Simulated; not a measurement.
## S_Cd in CdS (P6_3mc), charge −2

Aim: the structure, spin and electronic states of S_Cd in CdS (P6_3mc) with charge −2. The model is a cell of 72 host atoms with 1 Cd taken out and 1 S put in.

Calculated with an electronic-structure code; plane-wave PAW DFT, r2SCAN; relaxation and single points of a defect supercell at fixed charge in a uniform background.

## (1) Set-up

The cell holds 72 atoms: 35 Cd and 37 S. Its edges and angles: a = 12.492 Å, b = 12.492 Å, c = 13.535 Å, α = 90.0°, β = 90.0°, γ = 120.0°. It derives from CdS (space group P6_3mc). Nearest the centre at fractional (0.444, 0.556, 0.500): S38 at 0.00 Å, S11 at 2.54 Å, S43 at 2.54 Å, S35 at 2.54 Å, S40 at 2.55 Å, Cd9 at 4.15 Å, Cd13 at 4.15 Å, Cd41 at 4.15 Å. The cell carries charge −2.

As a file:

```xyz
72
Lattice="12.4917 0.0000 0.0000 -6.2458 10.8181 0.0000 0.0000 0.0000 13.5350" Properties=species:S:1:pos:R:3 pbc="T T T"
Cd    2.0819    1.2020    3.3845
Cd    0.0000    2.4040    0.0007
S     2.0819    1.2020    5.9344
S     0.0000    2.4040    2.5506
Cd    2.0819    1.2020   10.1520
Cd    0.0000    2.4040    6.7682
S     2.0819    1.2020   12.7019
S     0.0000    2.4040    9.3181
Cd    0.0000    4.8080    3.3845
Cd   -2.0819    6.0101    0.0007
S     0.0000    4.8080    5.9344
S    -2.0819    6.0101    2.5506
Cd    0.0000    4.8080   10.1520
Cd   -2.0819    6.0101    6.7682
S     0.0000    4.8080   12.7019
S    -2.0819    6.0101    9.3181
Cd   -2.0819    8.4141    3.3845
Cd   -4.1639    9.6161    0.0007
S    -2.0819    8.4141    5.9344
S    -4.1639    9.6161    2.5506
Cd   -2.0819    8.4141   10.1520
Cd   -4.1639    9.6161    6.7682
S    -2.0819    8.4141   12.7019
S    -4.1639    9.6161    9.3181
Cd    6.2458    1.2020    3.3845
Cd    4.1639    2.4040    0.0007
S     6.2458    1.2020    5.9344
S     4.1639    2.4040    2.5506
Cd    6.2458    1.2020   10.1520
Cd    4.1639    2.4040    6.7682
S     6.2458    1.2020   12.7019
S     4.1639    2.4040    9.3181
Cd    4.1639    4.8080    3.3845
Cd    2.0819    6.0101    0.0007
S     4.1639    4.8080    5.9344
S     2.0819    6.0101    2.5506
Cd    4.1639    4.8080   10.1520
S     2.0819    6.0101    6.7682
S     4.1639    4.8080   12.7019
S     2.0819    6.0101    9.3181
Cd    2.0819    8.4141    3.3845
Cd    0.0000    9.6161    0.0007
S     2.0819    8.4141    5.9344
S     0.0000    9.6161    2.5506
Cd    2.0819    8.4141   10.1520
Cd    0.0000    9.6161    6.7682
S     2.0819    8.4141   12.7019
S     0.0000    9.6161    9.3181
Cd   10.4097    1.2020    3.3845
Cd    8.3278    2.4040    0.0007
S    10.4097    1.2020    5.9344
S     8.3278    2.4040    2.5506
Cd   10.4097    1.2020   10.1520
Cd    8.3278    2.4040    6.7682
S    10.4097    1.2020   12.7019
S     8.3278    2.4040    9.3181
Cd    8.3278    4.8080    3.3845
Cd    6.2458    6.0101    0.0007
S     8.3278    4.8080    5.9344
S     6.2458    6.0101    2.5506
Cd    8.3278    4.8080   10.1520
Cd    6.2458    6.0101    6.7682
S     8.3278    4.8080   12.7019
S     6.2458    6.0101    9.3181
Cd    6.2458    8.4141    3.3845
Cd    4.1639    9.6161    0.0007
S     6.2458    8.4141    5.9344
S     4.1639    9.6161    2.5506
Cd    6.2458    8.4141   10.1520
Cd    4.1639    9.6161    6.7682
S     6.2458    8.4141   12.7019
S     4.1639    9.6161    9.3181
```

Known beforehand: the electronic dielectric constant, (6.29, 6.29, 6.38), and the static one, (9.82, 9.82, 10.49), computed on the host (DFPT, PBEsol, on the r2SCAN cell), and a cell off the functional's own equilibrium shifts the ionic part.

The cell's shortest repeat is 12.5 Å.

The run is spin-polarised, with the moment locked to 2 μB.

## (2) Relaxation, r2SCAN

Random displacements of about 0.05 Å break the site symmetry at the start, so that the relaxation can reach a distorted minimum if there is one. Forces are taken at one point at (¼, ¼, ¼). The cell holds 2 electrons more than the neutral one, with a uniform background that keeps it neutral on the whole. The moment is locked at 2 μB to get this spin state; other moments, where tried, are runs of their own.

Input file qm2_M2.relax/input.yaml:

```yaml
crystal:
  lattice:
    - [4.16389211, -3.0e-08, 0.0]
    - [-2.08194603, 3.60603636, 0.0]
    - [0.0, 0.0, 6.76750658]
  atoms:
    - { symbol: Cd, position: [0.66666667, 0.33333333, 0.50010523] }
    - { symbol: Cd, position: [0.33333333, 0.66666667, 0.00010523] }
    - { symbol: S, position: [0.66666667, 0.33333333, 0.87689477] }
    - { symbol: S, position: [0.33333333, 0.66666667, 0.37689477] }
  supercell: [3, 3, 2]
  defects: [{ substitution: { at: 37, symbol: S } }]
total_charge: -2
basis:
  ecutwfc: 500
  xc_grid: 2
hamiltonian:
  xc: r2scan
  pseudopotentials: { kind: paw, paw: { folder: soft_1 } }
kpoints:
  mp_grid: { grid: [1, 1, 1], shift: [0.25, 0.25, 0.25] }
magnetization:
  spin_polarized: true
  initial_magnetization: 2
  spin_locking: { lock_magnetization: hard }
scf:
  occupations: { method: fixed }
  max_iter: 80
output:
  forces: true
  charged_corrections: { epsilon: [6.29, 6.29, 6.38], static_epsilon: [9.82, 9.82, 10.49] }
relax:
  f_tol: 0.02
  max_steps: 80
  random_displacement: { amplitude: 0.05, seed: 6068 }
checkpoint:
  write: "../qm2_M2.relax.run"
  compress: false
  write_wavefunctions: true
  write_every: 100000
```

On the command line:

```sh
> dft run input.yaml --threads 6 --pin off --max-ram 37683MiB --backend cuda --events-out ev --progress --plain --runs-dir out
```

Numbers of over 12 decimals in the logs are rounded to 6 here.

Log:

```text
[... repeated set-up lines and file paths are left out, and long positions are rounded to six places ...]
Warning: This run holds its total moment fixed (magnetization.spin_locking.lock_magnetization: hard) and mixes its density by anderson or broyden (scf.mixing.algorithm, typed or taken by auto). [...]
Engine: dft, x86_64-unknown-linux-gnu
Pseudopotentials: kind: paw
Pseudopotential: Cd, paw, valence charge 20, recommended cutoff 500 eV (meta_gga), soft_1/Cd.paw
Pseudopotential: S, paw, valence charge 6, recommended cutoff 500 eV (meta_gga), soft_1/S.paw
Functional definition: r2SCAN
  parameter k0 = 0.174
  parameter k1 = 0.065
  parameter a1 = 4.9479
  exchange = r2scan_x(k0 = k0, k1 = k1, a1 = a1)
  correlation = r2scan_c
device memory: the entry about to start is reckoned to put 13.5 GiB on a device that reports 78.6 GiB free
GPU FFT provider: cuFFT
GPU libraries: cuBLAS 13.8.2, cuFFT 12.4.0, cuSOLVER 12.3.4
Crystal: 72 atoms, lattice volume = 1829.072 Å³
Basis set: ecut = 500 eV, 46549 PW (Γ), exchange–correlation on 192×192×200 points (8 copies of the dense FFT grid, shifted against one another)
Bands: 556, of which v1, the nominal top of the filled ones, is band 462 counted from 1 (461 counted from 0)
Symmetry: 1 space group operations
k-points: 1
Non-local potential: Cd, projectors of the file, l = 0: 3, l = 1: 2, l = 2: 2, l = 3: 1
Non-local potential: S, projectors of the file, l = 0: 2, l = 1: 2, l = 2: 1
PAW form: soft (Blöchl's): semilocal exchange-correlation on the pseudo side does not see the compensation charge
PAW frozen core: Cd, regenerated for the run's functional (the file was generated under x = pbe(κ = 0.804, μ = 0.219515), c = pbe(β = 0.066725))
PAW frozen core: S, regenerated for the run's functional (the file was generated under x = pbe(κ = 0.804, μ = 0.219515), c = pbe(β = 0.066725))
PAW one-centre angular grid: Cd, 590 points (default); XC on 160 Gauss nodes
PAW one-centre angular grid: S, 302 points (default); XC on 160 Gauss nodes
Initial density: superposition of atomic densities (chi_scale 0.1, normalization cell, long waves kept (reshape's long-wave potential 0.34 eV rms))
Starting moments: Σ|m| = 2 μB on 72 of 72 sites
Initial wavefunctions: pseudopotential atomic-orbital guess
GPU buffer pool allocated for 921600 grid points (all kernels)
GPU transforms: local potential and band sums: pruned to the plane-wave sphere, on 96×96×100
Functional: x = r2scan, c = r2scan; τ floored in thin density (d = 2e-4 eV/Å³)
SCF iter   1: F=—  HF=-322940.126658 eV  |F-HF|=—  |Δ(HF+E_count)|=         —  Δρ=1.62e-2 (↑1.46e-2 ↓1.62e-2)  dr2=4.13e1  dr2_τ=2.35e-1  dr2_m=3.27e-2  M=2.000 μB ∫|m|=2.000 μB  β_m=1.20  ethr=3.10e-3  ⟨swp⟩=5.0  Hψ=3210  notcnv=0  defer=178
preconditioner: auto → Resta (q_TF=auto, 2.435 Å⁻¹)  ε∞=4.4  [insulator: Δε(μ)=0.190 eV  Ē_g=12.027 eV  n_scr=442 (ndim 8)  ℏωp=22.0 eV  f_vac=0.077  ε∞_Penn≈4.4]
spin=Collinear: Resta preconditioning applied to the charge; magnetization (m = ρ↑ − ρ↓) channel mixes plain (no charge-response kernel on spin).
SCF iter   2: F=—  HF=-322939.192727 eV  |F-HF|=—  |Δ(HF+E_count)|=   9.34e-1  Δρ=1.17e-2 (↑1.17e-2 ↓1.01e-2)  dr2=8.35e0  dr2_τ=1.97e-1  dr2_m=1.76e-1  M=2.000 μB ∫|m|=2.175 μB  β_m=1.20  ethr=3.10e-3  ⟨swp⟩=2.5  Hψ=1851  notcnv=0  defer=183  κ⁻¹=1.0e0(r=1)
SCF iter   3: F=—  HF=-322939.522308 eV  |F-HF|=—  |Δ(HF+E_count)|=   3.30e-1  Δρ=8.40e-3 (↑8.40e-3 ↓7.94e-3)  dr2=4.11e0  dr2_τ=5.34e-2  dr2_m=2.94e-2  M=2.000 μB ∫|m|=2.492 μB  β_m=1.20  ethr=9.03e-4  ⟨swp⟩=2.5  Hψ=1851  notcnv=0  defer=183  κ⁻¹=1.0e-2(r=2)
SCF iter   4: F=—  HF=-322940.145520 eV  |F-HF|=—  |Δ(HF+E_count)|=   6.23e-1  Δρ=3.46e-3 (↑3.46e-3 ↓3.25e-3)  dr2=1.34e0  dr2_τ=8.37e-3  dr2_m=4.22e-2  M=2.000 μB ∫|m|=3.639 μB  β_m=1.20  ethr=4.45e-4  ⟨swp⟩=2.5  Hψ=2178  notcnv=0  defer=184  κ⁻¹=2.2e-3(r=3)
SCF iter   5: F=—  HF=-322940.219238 eV  |F-HF|=—  |Δ(HF+E_count)|=   7.37e-2  Δρ=1.99e-3 (↑1.99e-3 ↓1.62e-3)  dr2=4.67e-1  dr2_τ=2.74e-3  dr2_m=7.09e-3  M=2.000 μB ∫|m|=3.683 μB  β_m=1.20  ethr=1.45e-4  ⟨swp⟩=3.0  Hψ=1994  notcnv=0  defer=184  κ⁻¹=1.6e-3(r=4)
SCF iter   6: F=—  HF=-322940.193182 eV  |F-HF|=—  |Δ(HF+E_count)|=   2.61e-2  Δρ=7.97e-4 (↑7.97e-4 ↓7.96e-4)  dr2=4.32e-2  dr2_τ=2.98e-4  dr2_m=7.82e-4  M=2.000 μB ∫|m|=3.536 μB  β_m=1.20  ethr=5.05e-5  ⟨swp⟩=3.0  Hψ=1703  notcnv=0  defer=184  κ⁻¹=2.3e-4(r=5)
SCF iter   7: F=—  HF=-322940.204632 eV  |F-HF|=—  |Δ(HF+E_count)|=   1.15e-2  Δρ=4.69e-4 (↑4.34e-4 ↓4.69e-4)  dr2=2.83e-2  dr2_τ=1.49e-4  dr2_m=2.12e-4  M=2.000 μB ∫|m|=3.432 μB  β_m=1.20  ethr=4.67e-6  ⟨swp⟩=3.0  Hψ=2017  notcnv=0  defer=184  κ⁻¹=8.4e-5(r=6)
SCF iter   8: F=—  HF=-322940.214052 eV  |F-HF|=—  |Δ(HF+E_count)|=   9.42e-3  Δρ=2.79e-4 (↑2.79e-4 ↓1.93e-4)  dr2=6.12e-3  dr2_τ=3.48e-5  dr2_m=1.98e-4  M=2.000 μB ∫|m|=3.416 μB  β_m=1.20  ethr=3.06e-6  ⟨swp⟩=3.0  Hψ=1553  notcnv=0  defer=184  κ⁻¹=4.2e-5(r=7)
SCF iter   9: F=—  HF=-322940.226459 eV  |F-HF|=—  |Δ(HF+E_count)|=   1.24e-2  Δρ=1.84e-4 (↑1.26e-4 ↓1.84e-4)  dr2=2.49e-3  dr2_τ=2.45e-5  dr2_m=8.79e-5  M=2.000 μB ∫|m|=3.467 μB  β_m=1.20  ethr=6.62e-7  ⟨swp⟩=3.0  Hψ=1641  notcnv=0  defer=183  κ⁻¹=5.2e-6(r=8)
SCF iter  10: F=—  HF=-322940.226821 eV  |F-HF|=—  |Δ(HF+E_count)|=   3.63e-4  Δρ=8.87e-5 (↑8.87e-5 ↓7.39e-5)  dr2=5.64e-4  dr2_τ=3.29e-6  dr2_m=1.46e-5  M=2.000 μB ∫|m|=3.486 μB  β_m=1.20  ethr=2.69e-7  ⟨swp⟩=3.0  Hψ=2181  notcnv=0  defer=184  κ⁻¹=2.6e-5(r=8)
SCF iter  11: F=—  HF=-322940.227004 eV  |F-HF|=—  |Δ(HF+E_count)|=   1.82e-4  Δρ=5.14e-5 (↑4.48e-5 ↓5.14e-5)  dr2=1.82e-4  dr2_τ=1.74e-6  dr2_m=7.57e-6  M=2.000 μB ∫|m|=3.475 μB  β_m=1.20  ethr=6.11e-8  ⟨swp⟩=2.0  Hψ=1545  notcnv=0  defer=184  κ⁻¹=1.3e-5(r=8)
SCF iter  12: F=—  HF=-322940.227071 eV  |F-HF|=—  |Δ(HF+E_count)|=   6.77e-5  Δρ=1.96e-5 (↑1.96e-5 ↓1.86e-5)  dr2=2.09e-5  dr2_τ=2.37e-7  dr2_m=3.06e-7  M=2.000 μB ∫|m|=3.473 μB  β_m=1.20  ethr=1.97e-8  ⟨swp⟩=3.0  Hψ=1896  notcnv=0  defer=184  κ⁻¹=2.1e-5(r=8)
SCF iter  13: F=-322940.227077 eV  HF=-322940.227077 eV  |F-HF|=1.46e-7  |Δ(HF+E_count)|=   5.77e-6  Δρ=1.21e-5 (↑1.20e-5 ↓1.21e-5)  dr2=6.55e-6  dr2_τ=1.24e-7  dr2_m=8.18e-8  M=2.000 μB ∫|m|=3.473 μB  ethr=1.08e-9  ⟨swp⟩=4.0  Hψ=3299  notcnv=0
SCF 1 converged in 13 iterations: F = -322940.227077 eV  dr2 = 6.55e-6
  greatest PAW one-centre occupation: 1.002 electrons in one spin orbital (limit 2), on the Cd atom at site 56 (counted from 0), in its partial waves of l = 0
[...]
SCF iter   5: F=—  HF=-322942.727824 eV  |F-HF|=—  |Δ(HF+E_count)|=   2.52e-2  Δρ=1.83e-5 (↑1.73e-5 ↓1.83e-5)  dr2=3.15e-5  dr2_τ=1.60e-7  dr2_m=4.25e-7  M=2.000 μB ∫|m|=2.195 μB  β_m=1.20  ethr=1.18e-8  ⟨swp⟩=3.0  Hψ=2082  notcnv=0  defer=178  κ⁻¹=2.2e-4(r=4)
SCF iter   6: F=—  HF=-322942.727828 eV  |F-HF|=—  |Δ(HF+E_count)|=   4.15e-6  Δρ=1.13e-5 (↑1.13e-5 ↓1.08e-5)  dr2=8.44e-6  dr2_τ=6.46e-8  dr2_m=1.72e-7  M=2.000 μB ∫|m|=2.195 μB  β_m=1.20  ethr=3.40e-9  ⟨swp⟩=3.0  Hψ=2164  notcnv=0  defer=178  κ⁻¹=8.7e-5(r=5)
SCF iter   7: F=—  HF=-322942.727830 eV  |F-HF|=—  |Δ(HF+E_count)|=   2.04e-6  Δρ=6.74e-6 (↑6.74e-6 ↓5.29e-6)  dr2=2.35e-6  dr2_τ=1.76e-8  dr2_m=4.51e-8  M=2.000 μB ∫|m|=2.195 μB  β_m=1.20  ethr=9.13e-10  ⟨swp⟩=3.0  Hψ=1839  notcnv=0  defer=178  κ⁻¹=2.0e-5(r=6)
SCF iter   8: F=—  HF=-322942.727831 eV  |F-HF|=—  |Δ(HF+E_count)|=   8.48e-7  Δρ=2.94e-6 (↑2.81e-6 ↓2.94e-6)  dr2=4.51e-7  dr2_τ=4.58e-9  dr2_m=1.02e-8  M=2.000 μB ∫|m|=2.195 μB  β_m=1.20  ethr=2.54e-10  ⟨swp⟩=3.0  Hψ=2121  notcnv=0  defer=178  κ⁻¹=4.3e-6(r=7)
SCF iter   9: F=—  HF=-322942.727832 eV  |F-HF|=—  |Δ(HF+E_count)|=   2.49e-7  Δρ=1.65e-6 (↑1.65e-6 ↓1.57e-6)  dr2=1.57e-7  dr2_τ=1.37e-9  dr2_m=8.40e-10  M=2.000 μB ∫|m|=2.195 μB  β_m=1.20  ethr=4.88e-11  ⟨swp⟩=3.0  Hψ=1834  notcnv=0  defer=178  κ⁻¹=7.0e-7(r=8)
SCF iter  10: F=-322942.727832 eV  HF=-322942.727832 eV  |F-HF|=2.14e-8  |Δ(HF+E_count)|=   8.46e-8  Δρ=7.35e-7 (↑7.35e-7 ↓7.01e-7)  dr2=3.94e-8  dr2_τ=2.60e-10  dr2_m=5.57e-10  M=2.000 μB ∫|m|=2.195 μB  ethr=1.08e-11  ⟨swp⟩=4.0  Hψ=3257  notcnv=0
SCF 20 converged in 10 iterations: F = -322942.727832 eV  dr2 = 3.94e-8
relax step  20: F+E_penalty+E_count = -322942.72783163 eV  Δ(F+E_penalty+E_count) = -1.337e-3 eV  max|allowed force component| = 7.293e-3 eV/Å  Δτ_max = 0.0169 Å  (10 SCF iters, accepted)
NSCF: frozen V_eff on 1 k-points
the band table was solved once a step of the walk had ended and its energy, with any forces and stress, was formed, with the checks that follow a solve (5517 applications of the Hamiltonian). They found nothing against the state; [...]
iter 1 solved again at ethr=4.27e-12 eV; its pass at ethr=3.10e-3 eV (dr2=3.95e-8 eV) is discarded
SCF iter   1: F=—  HF=-322942.727832 eV  |F-HF|=—  |Δ(HF+E_count)|=         —  Δρ=7.35e-7 (↑7.35e-7 ↓7.01e-7)  dr2=3.94e-8  dr2_τ=2.60e-10  dr2_m=5.55e-10  M=2.000 μB ∫|m|=2.195 μB  β_m=1.20  ethr=4.27e-12  ⟨swp⟩=2.0  Hψ=4012  notcnv=0
SCF iter   2: F=-322942.727832 eV  HF=-322942.727832 eV  |F-HF|=1.58e-8  |Δ(HF+E_count)|=   9.43e-9  Δρ=5.49e-7 (↑5.49e-7 ↓5.34e-7)  dr2=2.54e-8  dr2_τ=1.20e-10  dr2_m=5.31e-11  M=2.000 μB ∫|m|=2.195 μB  ethr=4.27e-12  ⟨swp⟩=3.0  Hψ=2559  notcnv=0
SCF 21 converged in 2 iterations: F = -322942.727832 eV  dr2 = 2.54e-8
NSCF: frozen V_eff on 1 k-points
the band table was solved once a step of the walk had ended and its energy, with any forces and stress, was formed, with the checks that follow a solve (3994 applications of the Hamiltonian). They found nothing against the state; [...]
SCF converged after 2 iterations
Stability not checked: this state was not tested for a lower state beside it, because the mixer in use, unlike msr1, does not test its closes by its own steps (another_mixer; see scf.mixing.algorithm and scf.lower_state_search)
Magnetization: 2.0000 μB (463.0000 up, 461.0000 down)
Absolute magnetization: 2.1986 μB (∫|ρ↑−ρ↓|, with the PAW one-centre terms)
Spin contamination: 0.0119 ħ² per cell (⟨S²⟩ above its minimum at these occupations)
Per-site moments (μB) at R_I (Å): [(-3.462015439045814e-5, 1.048105), (0.000200564, 1.033163), (0.00129412, 1.042212), [... 69 left out ...]
Free energy (F): -322942.727832 eV
Harris-Foulkes:  -322942.727832 eV  (|F-HF|=1.58e-8)
Internal energy: -322942.727832 eV  (E = F + TS)
E sigma→0 (E₀):  -322942.727832 eV
Fermi energy:    7.168639 (↑ 7.168639, ↓ 7.095895) eV
--- Per-component energies (eV) ---
  E_band       = -19028.695270
  E_kinetic    = 19329.930096
  E_local      = -145137.903959  (includes V_loc(G=0)·N_el)
  E_nonlocal   = 5528.727541
  E_hartree    = 66061.175721
  E_xc         = -8317.214497
  E_vxc        = -10891.001686  (∫ρ·V_xc dr)
  E_paw        = -167099.332795  (= ΣΔE_a)
  E_vpaw       = -20658.249660  (= ΣTr[D̂ρ^β])
  E_aug_tail   = 0.000414  (compensation charges beyond the density's cutoff)
  E_vtau       = 677.449503  (kinetic-family band-sum trace: ∫τ·v_τ [+ j·A + Jᵃ·Aᵃ] dr)
  E_ewald      = -93284.282218
  E_core_change = -23.828135  (= ΣΔE_core)
  E_smearing   = -0.000000  (= −TS)
  E_closure    = 0.000000  (closes the sum)
  E_deformation_potential = -24.771447  (in the stress; not in F)
  Σ components = -322942.727832   (vs F -322942.727832, Δ=0.00e0)
--- Forces (eV/Å), atoms counted from 1 ---
  atom   1  Cd     0.00045958     0.00039573    -0.00032628
  atom   2  Cd    -0.00065895     0.00115506    -0.00230667
  [... 6 atoms left out ...]
  atom   9  Cd    -0.00143886    -0.00118679     0.00284923
  [... 1 atom left out ...]
  atom  11  S      0.00607270    -0.00088975     0.00098754
  [... 1 atom left out ...]
  atom  13  Cd     0.00044769     0.00029877    -0.00093880
  [... 21 atoms left out ...]
  atom  35  S      0.00214430    -0.00078595     0.00044101
  [... 1 atom left out ...]
  atom  37  Cd    -0.00197522     0.00268959    -0.00035383
  atom  38  S     -0.00471115    -0.00040702     0.00344287
  [... 1 atom left out ...]
  atom  40  S      0.00515342     0.00343577    -0.00186382
  atom  41  Cd     0.00040110    -0.00027095     0.00057497
  [... 1 atom left out ...]
  atom  43  S      0.00637839     0.00199596     0.00107222
  [... 1 atom left out ...]
  atom  45  Cd     0.00398402    -0.00127184    -0.00453635
  [... 27 atoms left out ...]
  max |Σ_I F_I| component: 4.27e-3 eV/Å
--- Charged-cell corrections in eV (Makov–Payne, q = -2.000 e, ε = [9.820, 9.820, 10.490]) ---
  F (periodic)     = -322942.727832  (uncorrected; the corrections below are reported, never added to it)
  E_corr1          = +0.667777  (monopole, q²α_M/2ε̄L, of the cell on which ε is isotropic)
  F Makov-Payne    = -322942.060055  (F + E_corr1; no measured alignment; for a localised charge, not one spread in a band: unchecked)
  no potential alignment in this run, which stands beside a crystal: run the host's input off dft write-host-input, and read the two finished runs by dft place-levels (neither reads a slab, a wire or a sheet, whose cell leaves a vacuum)
--- Band table (eV) ---
  k-point 0 ↑: bands = ["-98.0346", "-98.0284", "-98.0136", "-98.0124", [... 548 left out ...] "13.7185", "13.7421", "13.7741", "13.8086"]
  k-point 0 ↓: bands = ["-98.0346", "-98.0283", "-98.0135", "-98.0123", [... 548 left out ...] "13.7304", "13.7585", "13.7931", "13.8210"]
--- Relaxed structure (20 steps of the walk, 16 accepted, 0 SCFs on fresh bases) ---
  F+E_penalty+E_count = -322942.72783163 eV   max|allowed force component| = 7.293e-3 eV/Å
  atoms:
    - { symbol: Cd, position: [0.220704, 0.109393, 0.252041] }
    - { symbol: Cd, position: [0.106543, 0.218469, 0.007370] }
    [... 6 atoms left out ...]
    - { symbol: Cd, position: [0.229238, 0.447039, 0.255669] }
    [... 1 atom left out ...]
    - { symbol: S, position: [0.236630, 0.451651, 0.439878] }
    [... 1 atom left out ...]
    - { symbol: Cd, position: [0.206298, 0.436012, 0.752623] }
    [... 21 atoms left out ...]
    - { symbol: S, position: [0.555587, 0.437716, 0.423365] }
    [... 1 atom left out ...]
    - { symbol: Cd, position: [0.558556, 0.444377, 0.746414] }
    - { symbol: S, position: [0.568068, 0.620283, 0.546003] }
    [... 1 atom left out ...]
    - { symbol: S, position: [0.435436, 0.550251, 0.758030] }
    - { symbol: Cd, position: [0.548798, 0.766893, 0.236550] }
    [... 1 atom left out ...]
    - { symbol: S, position: [0.551285, 0.785648, 0.420961] }
    [... 1 atom left out ...]
    - { symbol: Cd, position: [0.558150, 0.779229, 0.746910] }
    [... 27 atoms left out ...]
```

Elapsed: 69 s, on 1 × NVIDIA H100 80GB HBM3 with 6 threads of AMD EPYC 7R13 (Zen 3), shared host; peak memory 4.7 GiB.

The steps of the relaxation:

```csv
step,energy less that of the first step (eV),largest force component (eV/Å)
1,0.0000,1.1717
2,-1.0639,0.7052
3,-1.4349,0.7999
4,-1.6719,0.5482
5,-1.8575,0.4723
6,-2.0387,0.4274
7,-2.2009,0.3618
8,-2.3343,0.2285
9,-2.3999,0.0905
10,-2.3859,0.1484
11,-2.4150,0.0434
12,-2.4236,0.0814
13,-2.4436,0.1214
14,-2.4789,0.1520
15,-2.4640,0.4830
16,-2.4975,0.0651
17,-2.4892,0.1403
18,-2.4994,0.0394
19,-2.4993,0.0344
20,-2.5008,0.0073
```

Relaxation steps 10, 15, 17, 19 were tried and not accepted.

The atoms that moved most (Å, from the sites as typed, ahead of the random displacement, the mean shift of all atoms taken out):

```csv
atom,dx,dy,dz,length
S38,1.140,0.704,0.624,1.478
S40,-0.080,-0.054,0.944,0.949
Cd34,-0.045,-0.019,-0.472,0.474
S36,-0.052,-0.049,-0.292,0.301
S43,-0.103,0.088,-0.235,0.271
Cd70,-0.065,-0.250,-0.009,0.258
S35,0.042,-0.069,-0.202,0.218
Cd41,-0.017,-0.114,-0.181,0.215
```

The largest force component ends at 0.0073 eV/Å, within the tolerance of 0.02 eV/Å. The energy fell by 2.50 eV, counted from the randomly displaced start.

Neighbours of S38 at the end:

```
atom  distance (Å)
 S43         2.758
 S35         2.761
Cd70         2.865
Cd62         3.016
 S40         3.209
Cd45         3.406
Cd37         3.455
 S72         3.653
 S64         3.682
```

(Continued in part 2 of 2.)

[Logs are printed without paths, hosts, clocks, repeated set-up lines and the standing remarks that a program may print on its own settings, such as how far it seeks lower states.]

[Hosts, paths, dates, database ids (printed as entryN), source tags and the programs' standing remarks are cut or masked in the printed files.]

[A defect's name tells the site on which it was built; relaxed atoms can leave that site.]

[For some hosts the program warned that the k-mesh of the response run may be too coarse for force constants and the static dielectric constant; such warnings are not shown here.]
